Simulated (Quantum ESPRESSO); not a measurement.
# BeS (F-43m): phonons against volume, part 4 of 8

Wanted: mode Grüneisen parameters of BeS and a free-energy fit over volumes.

Measurements to reproduce:
- heat capacity C_P per formula unit 34.2 J/mol/K and bulk modulus 105 GPa near room temperature (given in “High-Throughput Prediction of Finite-Temperature Properties using the Quasi-Harmonic Approximation”, 2016, arXiv:1603.06924)

Quantum ESPRESSO 7.5; DFT PBE, scalar-relativistic, plane waves, GBRV ultrasoft pseudopotentials.

So far. Step 3 (Relaxation): After the last step pw.x solved the final cell once more on a basis chosen for it, which moves the energy without moving the atoms. Step 4 (Ground state at this cell): On a basis chosen for the relaxed cell the pressure is 0.0060 GPa, small enough for phonons.

The database entry behind the starting cell differs from later determinations by our own check (0.1 to 0.3 % short, probably kX units), so it need not match the best structure at ambient conditions.

### 5. Zone-centre response

In a polar crystal the Born charges and ε∞ give the long-range dipole term that a finite supercell misses. They are those of this k-mesh and were not tested on a denser one; where the gap is small they converge slowly, and the LO modes with them.

File ph.in:

```
phonons
 &inputph
    prefix='x',
    outdir='./tmp',
    fildyn='x.dyn',
    tr2_ph=1.0d-18,
    epsil=.true.,
 /
0.000000000 0.000000000 0.000000000
```

File scf.in:

```
 &control
    calculation='scf',
    prefix='x',
    outdir='./tmp',
    pseudo_dir='./pseudo',
    tprnfor=.true.,
    tstress=.true.,
 /
 &system
    ibrav=0,
    nat=2,
    ntyp=2,
    ecutwfc=45.0,
    ecutrho=270.0,
    occupations='fixed',
    nbnd=7,
 /
 &electrons
    conv_thr=1.0d-12,
    mixing_beta=0.7,
    electron_maxstep=100,
 /
ATOMIC_SPECIES
 Be      9.0122  Be.upf
 S      32.0600  S.upf
CELL_PARAMETERS angstrom
     0.000000000    2.438546892    2.438546892
     2.438546892    0.000000000    2.438546892
     2.438546892    2.438546892    0.000000000
ATOMIC_POSITIONS crystal
 Be     0.000000000   0.000000000   0.000000000
 S      0.250000000   0.250000000   0.250000000
K_POINTS automatic
 8 8 8 0 0 0
```

Started as:

```sh
OMP_NUM_THREADS=1 mpirun -n 4 ph.x -nk 4 -in ph.in > ph.out
```

What it wrote:

```text
[banner, memory and clock lines left out]
Program PHONON v.7.5

     ./tmp/x.save/

     IMPORTANT: XC functional enforced from input :
     Exchange-correlation= PBE
                           (   1   4   3   4   0   0   0)
     Any further DFT definition will be discarded
     Please, verify this is what you really want

     G-vector sticks info

     Reading collected, re-writing distributed wavefunctions in ./tmp/

     Number and degeneracy of irreps per q-point
       N         xq(1)         xq(2)         xq(3)   N irreps
       1   0.000000000   0.000000000   0.000000000       2
        3   3

     Calculation of q =    0.0000000   0.0000000   0.0000000

     phonons

     bravais-lattice index     =            0
     lattice parameter (alat)  =       6.5170  a.u.
     unit-cell volume          =     195.7131 (a.u.)^3
     number of atoms/cell      =            2
     number of atomic types    =            2
     kinetic-energy cut-off    =      45.0000  Ry
     charge density cut-off    =     270.0000  Ry
     convergence threshold     =      1.0E-18
     beta                      =       0.7000
     number of iterations used =            4
     Exchange-correlation= PBE
                           (   1   4   3   4   0   0   0)

     celldm(1)=    6.51696  celldm(2)=    0.00000  celldm(3)=    0.00000
     celldm(4)=    0.00000  celldm(5)=    0.00000  celldm(6)=    0.00000

     crystal axes: (cart. coord. in units of alat)
               a(1) = (  0.0000  0.7071  0.7071 )
               a(2) = (  0.7071  0.0000  0.7071 )
               a(3) = (  0.7071  0.7071  0.0000 )

     reciprocal axes: (cart. coord. in units 2 pi/alat)
               b(1) = ( -0.7071  0.7071  0.7071 )
               b(2) = (  0.7071 -0.7071  0.7071 )
               b(3) = (  0.7071  0.7071 -0.7071 )

     Atoms inside the unit cell:

     Cartesian axes

     site n.  atom      mass           positions (alat units)
        1  Be      9.0122   tau(    1) = (    0.00000    0.00000    0.00000  )
        2  S      32.0600   tau(    2) = (    0.35355    0.35355    0.35355  )

     Computing dynamical matrix for
                    q = (   0.0000000   0.0000000   0.0000000 )

     25 Sym.Ops. (with q -> -q+G )

     G cutoff =  290.4651  (  14649 G-vectors)     FFT grid: ( 36, 36, 36)
     G cutoff =  193.6434  (   7943 G-vectors)  smooth grid: ( 27, 27, 27)
     number of k points=    29
                       cart. coord. in units 2pi/alat
        k(    1) = (   0.0000000   0.0000000   0.0000000), wk =   0.0039062
        k(    2) = (   0.0883883   0.0883883  -0.0883883), wk =   0.0312500
        k(    3) = (   0.1767767   0.1767767  -0.1767767), wk =   0.0312500
        k(    4) = (   0.2651650   0.2651650  -0.2651650), wk =   0.0312500
        k(    5) = (  -0.3535534  -0.3535534   0.3535534), wk =   0.0156250
        k(    6) = (   0.1767767   0.0000000   0.0000000), wk =   0.0234375
        k(    7) = (   0.2651650   0.0883883  -0.0883883), wk =   0.0937500
        k(    8) = (   0.3535534   0.1767767  -0.1767767), wk =   0.0937500
        k(    9) = (  -0.2651650  -0.4419417   0.4419417), wk =   0.0937500
        k(   10) = (  -0.1767767  -0.3535534   0.3535534), wk =   0.0937500
        k(   11) = (  -0.0883883  -0.2651650   0.2651650), wk =   0.0937500
        k(   12) = (   0.0000000  -0.1767767   0.1767767), wk =   0.0468750
        k(   13) = (   0.3535534   0.0000000   0.0000000), wk =   0.0234375
        k(   14) = (   0.4419417   0.0883883  -0.0883883), wk =   0.0937500
        k(   15) = (  -0.1767767  -0.5303301   0.5303301), wk =   0.0937500
        k(   16) = (  -0.0883883  -0.4419417   0.4419417), wk =   0.0937500
[...]
k(   22) = (   0.3535534   0.1767767   0.0000000), wk =   0.0937500
        k(   23) = (  -0.2651650  -0.4419417   0.6187184), wk =   0.1875000
        k(   24) = (  -0.1767767  -0.3535534   0.5303301), wk =   0.0937500
        k(   25) = (  -0.1767767  -0.5303301   0.7071068), wk =   0.0937500
        k(   26) = (  -0.0883883  -0.4419417   0.6187184), wk =   0.1875000
        k(   27) = (   0.0000000  -0.3535534   0.5303301), wk =   0.0937500
        k(   28) = (  -0.7071068   0.1767767  -0.0000000), wk =   0.0468750
        k(   29) = (  -0.7071068   0.3535534   0.0000000), wk =   0.0234375

     PseudoPot. # 1 for Be read from file:
     ./pseudo/Be.upf
     Pseudo is Ultrasoft, Zval =  4.0
     Using radial grid of  769 points,  6 beta functions with:
                l(1) =   0
                l(2) =   0
                l(3) =   0
                l(4) =   1
                l(5) =   1
                l(6) =   2
     Q(r) pseudized with 10 coefficients,  rinner =    1.000   1.000   1.000
                                                       1.000   1.000

     PseudoPot. # 2 for S  read from file:
     ./pseudo/S.upf
     Pseudo is Ultrasoft + core correction, Zval =  6.0
     Using radial grid of  907 points,  6 beta functions with:
                l(1) =   0
                l(2) =   0
                l(3) =   1
                l(4) =   1
                l(5) =   2
                l(6) =   2
     Q(r) pseudized with  8 coefficients,  rinner =    1.300   1.300   1.300
                                                       1.300   1.300

     Mode symmetry, T_d (-43m)  point group:

     Electric field:
     Dielectric constant
     Born effective charges as d Force / d E

     Atomic displacements:
     There are    2 irreducible representations

     Representation     1      3 modes -  To be done

     Representation     2      3 modes -  To be done

     Alpha used in Ewald sum =   2.8000

     Electric Fields Calculation

      thresh= 1.000E-02 alpha_mix =  0.700 |ddv_scf|^2 =  2.341E-07

      thresh= 4.838E-05 alpha_mix =  0.700 |ddv_scf|^2 =  1.885E-08

      thresh= 1.373E-05 alpha_mix =  0.700 |ddv_scf|^2 =  5.560E-10

      thresh= 2.358E-06 alpha_mix =  0.700 |ddv_scf|^2 =  1.345E-12

      thresh= 1.160E-07 alpha_mix =  0.700 |ddv_scf|^2 =  1.002E-14

      thresh= 1.001E-08 alpha_mix =  0.700 |ddv_scf|^2 =  2.396E-16

      thresh= 1.548E-09 alpha_mix =  0.700 |ddv_scf|^2 =  2.637E-18

      thresh= 1.624E-10 alpha_mix =  0.700 |ddv_scf|^2 =  6.108E-20

     End of electric fields calculation

          Dielectric constant in cartesian axis

          (       5.269601664      -0.000000000      -0.000000000 )
          (      -0.000000000       5.269601664      -0.000000000 )
          (      -0.000000000      -0.000000000       5.269601664 )

          Effective charges (d Force / dE) in cartesian axis without acoustic sum rule applied (asr)

           atom    1  Be    Mean Z*:        1.62774
      Ex  (        1.62774       -0.00000       -0.00000 )
      Ey  (       -0.00000        1.62774       -0.00000 )
      Ez  (       -0.00000       -0.00000        1.62774 )
           atom    2  S     Mean Z*:       -1.62527
      Ex  (       -1.62527       -0.00000       -0.00000 )
      Ey  (       -0.00000       -1.62527       -0.00000 )
      Ez  (       -0.00000        0.00000       -1.62527 )

          Effective charges Sum: Mean:        0.00247
              0.00247       -0.00000       -0.00000
             -0.00000        0.00247        0.00000
             -0.00000       -0.00000        0.00247

          Effective charges (d Force / dE) in cartesian axis with asr applied:
           atom    1  Be    Mean Z*:        1.62650
      E*x (        1.62650        0.00000       -0.00000 )
      E*y (        0.00000        1.62650       -0.00000 )
      E*z (        0.00000       -0.00000        1.62650 )
           atom    2  S     Mean Z*:       -1.62650
      E*x (       -1.62650       -0.00000        0.00000 )
      E*y (       -0.00000       -1.62650        0.00000 )
      E*z (       -0.00000        0.00000       -1.62650 )

     Representation #   1 modes #   1   2   3

     Self-consistent Calculation

      thresh= 1.000E-02 alpha_mix =  0.700 |ddv_scf|^2 =  1.855E-07

      thresh= 4.306E-05 alpha_mix =  0.700 |ddv_scf|^2 =  1.292E-08

      thresh= 1.136E-05 alpha_mix =  0.700 |ddv_scf|^2 =  4.384E-10

      thresh= 2.094E-06 alpha_mix =  0.700 |ddv_scf|^2 =  4.838E-13

      thresh= 6.956E-08 alpha_mix =  0.700 |ddv_scf|^2 =  1.405E-14

      thresh= 1.185E-08 alpha_mix =  0.700 |ddv_scf|^2 =  6.693E-17

      thresh= 8.181E-10 alpha_mix =  0.700 |ddv_scf|^2 =  4.828E-18

      thresh= 2.197E-10 alpha_mix =  0.700 |ddv_scf|^2 =  5.443E-20

     End of self-consistent calculation

     Convergence has been achieved

     Representation #   2 modes #   4   5   6

     Self-consistent Calculation

      thresh= 1.000E-02 alpha_mix =  0.700 |ddv_scf|^2 =  2.818E-07

      thresh= 5.309E-05 alpha_mix =  0.700 |ddv_scf|^2 =  7.799E-09

      thresh= 8.831E-06 alpha_mix =  0.700 |ddv_scf|^2 =  3.879E-10

      thresh= 1.970E-06 alpha_mix =  0.700 |ddv_scf|^2 =  1.936E-11

      thresh= 4.400E-07 alpha_mix =  0.700 |ddv_scf|^2 =  2.823E-13

      thresh= 5.313E-08 alpha_mix =  0.700 |ddv_scf|^2 =  1.852E-15

      thresh= 4.304E-09 alpha_mix =  0.700 |ddv_scf|^2 =  1.532E-16

      thresh= 1.238E-09 alpha_mix =  0.700 |ddv_scf|^2 =  9.500E-19

     End of self-consistent calculation

     Convergence has been achieved

     Number of q in the star =    1
     List of q in the star:
          1   0.000000000   0.000000000   0.000000000

          Dielectric constant in cartesian axis

          (       5.269601664      -0.000000000      -0.000000000 )
          (      -0.000000000       5.269601664      -0.000000000 )
          (      -0.000000000      -0.000000000       5.269601664 )

          Effective charges (d Force / dE) in cartesian axis without acoustic sum rule applied (asr)

           atom    1  Be    Mean Z*:        1.62774
      Ex  (        1.62774       -0.00000       -0.00000 )
      Ey  (       -0.00000        1.62774       -0.00000 )
      Ez  (       -0.00000       -0.00000        1.62774 )
           atom    2  S     Mean Z*:       -1.62527
      Ex  (       -1.62527       -0.00000       -0.00000 )
      Ey  (       -0.00000       -1.62527       -0.00000 )
      Ez  (       -0.00000        0.00000       -1.62527 )

          Effective charges Sum: Mean:        0.00247
              0.00247       -0.00000       -0.00000
             -0.00000        0.00247        0.00000
             -0.00000       -0.00000        0.00247

          Effective charges (d Force / dE) in cartesian axis with asr applied:
           atom    1  Be    Mean Z*:        1.62650
      E*x (        1.62650        0.00000       -0.00000 )
      E*y (        0.00000        1.62650       -0.00000 )
      E*z (        0.00000       -0.00000        1.62650 )
           atom    2  S     Mean Z*:       -1.62650
      E*x (       -1.62650       -0.00000        0.00000 )
      E*y (       -0.00000       -1.62650        0.00000 )
      E*z (       -0.00000        0.00000       -1.62650 )

     Diagonalizing the dynamical matrix

     q = (    0.000000000   0.000000000   0.000000000 )

 **************************************************************************
     freq (    1) =      -0.559487 [THz] =     -18.662485 [cm-1]
     freq (    2) =      -0.559487 [THz] =     -18.662485 [cm-1]
     freq (    3) =      -0.559487 [THz] =     -18.662485 [cm-1]
     freq (    4) =      16.720602 [THz] =     557.739239 [cm-1]
     freq (    5) =      16.720602 [THz] =     557.739239 [cm-1]
     freq (    6) =      16.720602 [THz] =     557.739239 [cm-1]
 **************************************************************************

     Mode symmetry, T_d (-43m)  point group:

     freq (   1-   3) =        -18.7  [cm-1]   --> T_2  G_15 P_4   I+R
     freq (   4-   6) =        557.7  [cm-1]   --> T_2  G_15 P_4   I+R
```

Elapsed: 36 s, on 4 MPI ranks of Arm Neoverse V1, shared host; 2.3 min of CPU time.

Numbers from this step:

- Γ frequencies: -18.66, -18.66, -18.66, 557.7, 557.7, 557.7 cm⁻¹ (negative: imaginary)
- Γ symmetry: T_2 G_15 P_4 I+R, T_2 G_15 P_4 I+R, T_2 G_15 P_4 I+R, T_2 G_15 P_4 I+R, T_2 G_15 P_4 I+R, T_2 G_15 P_4 I+R

ε∞:

```
5.27 0.00 0.00
0.00 5.27 0.00
0.00 0.00 5.27
```

Born charge (rows field, columns displacement), before the sum rule (e), principal values of the symmetric part by kind of site:

```csv
atom,atoms with these values,low,middle,high,mean
Be1,1,1.63,1.63,1.63,1.63
S2,1,-1.63,-1.63,-1.63,-1.63
```

In full for S2:

```
-1.63  0.00  0.00
 0.00 -1.63  0.00
 0.00  0.00 -1.63
```

The Born charges sum to zero within 0.0025 e; the rest is removed before use. Acoustic frequencies in this log differ from zero by the error of the sum rule, which ph.x does not impose.

(Continued in part 5 of 8.)

[Logs are printed without paths, hosts, clocks, repeated set-up lines and the standing remarks that a program may print on its own settings, such as how far it seeks lower states.]

[Hosts, paths, dates, database ids (printed as entryN), source tags and the programs' standing remarks are cut or masked in the printed files.]

[A step with changed settings may run another functional than the one named; its input shows which.]

[Of the runs on displaced cells, only some may be shown.]
